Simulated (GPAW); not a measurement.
# GaS: G0W0 with GPAW, start to end, part 2 of 2

Aim: the G0W0 gap of GaS on LDA, step by step.

GPAW 26.7.0; LDA and many-body steps on it, plane waves. Known limits of the many-body steps: not at the basis limit; no spin-orbit coupling.

So far. Step 3 (Bands along the symmetry lines): The gap is 2.432 eV, +0.001 eV from the run before at this level. Step 4 (Empty states on the mesh, 12×12×1 mesh, 293 bands): On this mesh the gap is 2.431 eV.

## 5. Screening and self-energy, 12×12×1 mesh, 131 bands, screening to 48 eV

Now the one-shot GW correction: screening in the RPA, then the self-energy of the levels asked for.

This step: G0W0 on LDA, plane waves, PAW.

The input, run.py:

```python
import json
import numpy as np
from gpaw.mpi import world
from gpaw.response.g0w0 import G0W0

gw = G0W0('full.gpw',
    filename='gw',
    kpts=[0, 3, 18],
    bands=(7, 11),
    ecut=48,
    nbands=131,
    truncation='2D',
    integrate_gamma='sphere',
    q0_correction=True,
    frequencies={'type': 'nonlinear', 'domega0': 0.15, 'omega2': 15.0},
    eta=0.1,
    nblocksmax=True)
gw.calculate()
res = {mode: {k: v for k, v in r.items() if k != 'sigma_eskwn'}
       for mode, r in gw.all_results.items()}

if world.rank == 0:
    with open('result.json', 'w') as f:
        json.dump(res, f, default=lambda x: x.tolist())
```

On the command line:

```bash
$ mpirun -n 4 gpaw python run.py
```

Numbers of over 12 decimals in the logs are rounded to 6 here.

What it wrote:

```text
Using integrator: PointIntegrator
NonLinearFrequencyDescriptor(from 0.000 to 60.475 eV, 152 points)
Nonperiodic BCs:  [False False  True]
Using integrator: PointIntegrator
NonLinearFrequencyDescriptor(from 0.000 to 60.475 eV, 152 points)
Nonperiodic BCs:  [False False  True]
Applying analytical 2D correction to W:
    Evaluating Gamma point contribution to W on a 15x15x1 grid
  ___  _ _ _
 |   || | | |
 | | || | | |
 |__ ||_____|
 |___|

BZ k-points: Symmetries present (total): 12

  [... matrices ...]
144 k-points: 12 x 12 x 1 Monkhorst-Pack grid + [1/24,1/24,0.000000]
19 k-points in the irreducible part of the Brillouin zone
       k-points in crystal coordinates                weights
   0:    -0.00000000   -0.00000000    0.00000000          1/144
   1:     0.08333333   -0.00000000    0.00000000          6/144
   2:     0.16666667   -0.08333333    0.00000000          6/144
   3:     0.16666667   -0.00000000    0.00000000          6/144
   4:     0.25000000   -0.08333333    0.00000000         12/144
   5:     0.25000000   -0.00000000    0.00000000          6/144
   6:     0.33333333   -0.16666667    0.00000000          6/144
   7:     0.33333333   -0.08333333    0.00000000         12/144
   8:     0.33333333   -0.00000000    0.00000000          6/144
   9:     0.33333333    0.33333333    0.00000000          2/144
          ...
  18:     0.50000000    0.50000000    0.00000000          3/144

Distributing spins, k-points and bands (1 x 3 x 4) over 1 process
Number of blocks: 4

Quasi particle states:
k-points (IBZ indices): [0, 3, 18]
Band range: (7, 11)
  [... matrices ...]
Computational parameters:
Plane wave cut-off: 48 eV
Number of bands: 131
Coulomb cutoff: 2D
Broadening: 0.1 eV

fxc modes: GW
Kernel: RPA
Using full-frequency real axis integration
Summing all q:

Calculating screened Coulomb potential
2D Coulomb truncation
NonLinearFrequencyDescriptor(from 0.000 to 60.475 eV, 152 points)
Removing empty qpoint cache files...

Calculating chi0 body with:
    Ground state adapter containing:
    Number of spins: 1
    Number of kpoints: 144
    Number of irreducible kpoints: 19
    Number of completely occupied states: 9
    Number of partially occupied states: 9
    Occupied states memory: 3.5595703125 M / cpu

    Linear response parametrization:
    q_c: [-2.0816681711721685e-17, -2.0816681711721685e-17, 0.0]
    Number of frequency points: 152
    Planewave cutoff: 48.0
    Number of bands: 131
    Number of planewaves: 125
    Broadening (eta): 0.1
    comm.size: 4
    kncomm.size: 1
    blockcomm.size: 4

    Memory estimate of potentially large arrays:
        chi0_wGG: 9.059906 M / cpu
Integrating chi0 body.

Symmetries of q_c:
    Direct symmetries (Uq -> q): 12
    Indirect symmetries (TUq -> q): 12
In total 24 allowed symmetries.

  [... matrices ...]
19 groups of equivalent kpoints. 86.805556% reduction.

Integral kind: spectral function
Integrating chi0 head and wings.

Symmetries of q_c:
    Direct symmetries (Uq -> q): 12
    Indirect symmetries (TUq -> q): 12
In total 24 allowed symmetries.

  [... matrices ...]
19 groups of equivalent kpoints. 86.805556% reduction.

Integral kind: spectral function wings

Calculating chi0 body with:
    Ground state adapter containing:
    Number of spins: 1
    Number of kpoints: 144
    Number of irreducible kpoints: 19
    Number of completely occupied states: 9
    Number of partially occupied states: 9
[... the further q-points ...]

Results:
f:      Occupation numbers
eps:     KS-eigenvalues [eV]
vxc:     KS vxc [eV]
exx:     Exact exchange [eV]
sigma:   Self-energies [eV]
dsigma:  Self-energy derivatives
Z:       Renormalization factors
qp:      QP-energies [eV]

k-point 0 (0): (-0.000, -0.000, 0.000)                GW
band       f     eps     vxc     exx   sigma  dsigma       Z      qp
                                                                   GW
   7   1.000  -2.283 -16.276 -18.574   1.922  -0.319   0.758  -2.568
   8   1.000  -1.644 -13.868 -15.924   1.501  -0.312   0.762  -2.067
   9   0.000   0.915 -14.786 -10.226  -2.629  -0.265   0.791   2.443
  10   0.000   1.963 -13.826  -8.895  -3.012  -0.263   0.792   3.482

k-point 1 (3): (0.167, -0.000, 0.000)                GW
band       f     eps     vxc     exx   sigma  dsigma       Z      qp
                                                                   GW
   7   1.000  -2.647 -15.937 -18.374   2.015  -0.324   0.755  -2.966
   8   1.000  -1.516 -14.218 -16.243   1.516  -0.307   0.765  -1.905
   9   0.000   1.900 -15.471 -10.582  -2.797  -0.290   0.775   3.522
  10   0.000   2.285 -12.656  -7.779  -3.107  -0.275   0.784   3.673

k-point 2 (18): (0.500, 0.500, 0.000)                GW
band       f     eps     vxc     exx   sigma  dsigma       Z      qp
                                                                   GW
   7   1.000  -3.370 -14.520 -17.700   2.526  -0.376   0.727  -3.846
   8   1.000  -2.712 -13.434 -15.585   1.636  -0.322   0.756  -3.102
   9   0.000   0.915 -12.139  -8.011  -2.784  -0.267   0.789   1.976
  10   0.000   1.099 -14.194  -9.550  -2.660  -0.272   0.786   2.658
```

The job ended after 5.7 min (4 MPI ranks of Arm Neoverse V2, shared host; peak memory 2.3 GiB; 23 min of CPU time).

This step gave:

- G0W0 gap on the points computed: 3.881 eV
- least direct G0W0 gap on the computed points: 4.510 eV
- Z at the valence top: 0.7649
- Z at the conduction bottom: 0.7894
- starting gap on the mesh: 2.431 eV
- k of the valence top: 0.1667, 0, 0
- k of the conduction bottom: 0.5, 0.5, 0

The gap on the mesh goes from 2.43 eV to 3.88 eV, a correction of +1.45 eV.

Limits: finite bands, cutoff and mesh; no spin-orbit coupling. v1 is the top filled band, c1 the lowest empty one. The levels before and after the correction (eV, zero at the valence-band top of each column):

|  | conduction bottom | valence top |
| --- | --- | --- |
| Kohn-Sham | 2.43 | 0.00 |
| G0W0 | 3.88 | 0.00 |

|  | level | energy (eV) |
| --- | --- | --- |
| Kohn-Sham | (0.167 0 0) v2 | -1.131 |
| Kohn-Sham | (0.167 0 0) v1 | 0.000 |
| Kohn-Sham | (0.167 0 0) c1 | 3.415 |
| Kohn-Sham | (0.167 0 0) c2 | 3.800 |
| Kohn-Sham | (0.5 0.5 0) v2 | -1.854 |
| Kohn-Sham | (0.5 0.5 0) v1 | -1.197 |
| Kohn-Sham | (0.5 0.5 0) c1 | 2.431 |
| Kohn-Sham | (0.5 0.5 0) c2 | 2.615 |
| G0W0 | (0.167 0 0) v2 | -1.060 |
| G0W0 | (0.167 0 0) v1 | 0.000 |
| G0W0 | (0.167 0 0) c1 | 5.428 |
| G0W0 | (0.167 0 0) c2 | 5.578 |
| G0W0 | (0.5 0.5 0) v2 | -1.940 |
| G0W0 | (0.5 0.5 0) v1 | -1.196 |
| G0W0 | (0.5 0.5 0) c1 | 3.881 |
| G0W0 | (0.5 0.5 0) c2 | 4.564 |

## 6. Where the time went

Times are wall times on 4 MPI ranks of Arm Neoverse V2, shared host, good to a factor of about two.

| step | time | share | memory (GiB) |
| --- | --- | --- | --- |
| ground state | 8.4 s | 1 % | 0.72 |
| bands along the symmetry lines | 9.6 s | 2 % | 0.78 |
| empty states on the mesh | 4 min | 40 % | 5.6 |
| screening and self-energy | 5.7 min | 57 % | 2.3 |

## 7. Outcome

```yaml
lda_gap: 2.43 eV, indirect
g0w0_gap_on_the_mesh: 3.88 eV
gw_settings: 12×12×1 mesh, 131 bands, screening to 48 eV, full frequency, Hilbert transform
known_limits: not at the basis limit; no spin-orbit coupling
```

In words: G0W0 moves the gap on the mesh from 2.43 eV to 3.88 eV (+1.45 eV), with Z of 0.76 and 0.79 at the edges. Only 3 of the mesh's irreducible points were corrected, so a valley elsewhere could overtake. Bands and cutoff are finite, so the gap is not at the basis limit. The miss can reach some tenths of an eV and take either sign; the mesh is an error of its own. These stock PAW sets were not made for GW; the filled d or f shell of Ga lies in the frozen core, which bears on start and correction. In the G0W0 run levels were corrected at 3 k points alone, so a gap called «on the mesh» is the least over those, and an edge elsewhere would be missed. The many-body steps are scalar-relativistic: spin-orbit coupling is not in them.

[Paths, hosts, dates, memory and timing lines, banners, echoed tables and standing remarks are left out of the program output.]

[Logs are printed without paths, hosts, clocks, repeated set-up lines and the standing remarks that a program may print on its own settings, such as how far it seeks lower states.]

[Runs of the session that timed out or met a known fault of the program may be left out.]

[Hosts, paths, dates, database ids (printed as entryN), source tags and the programs' standing remarks are cut or masked in the printed files.]
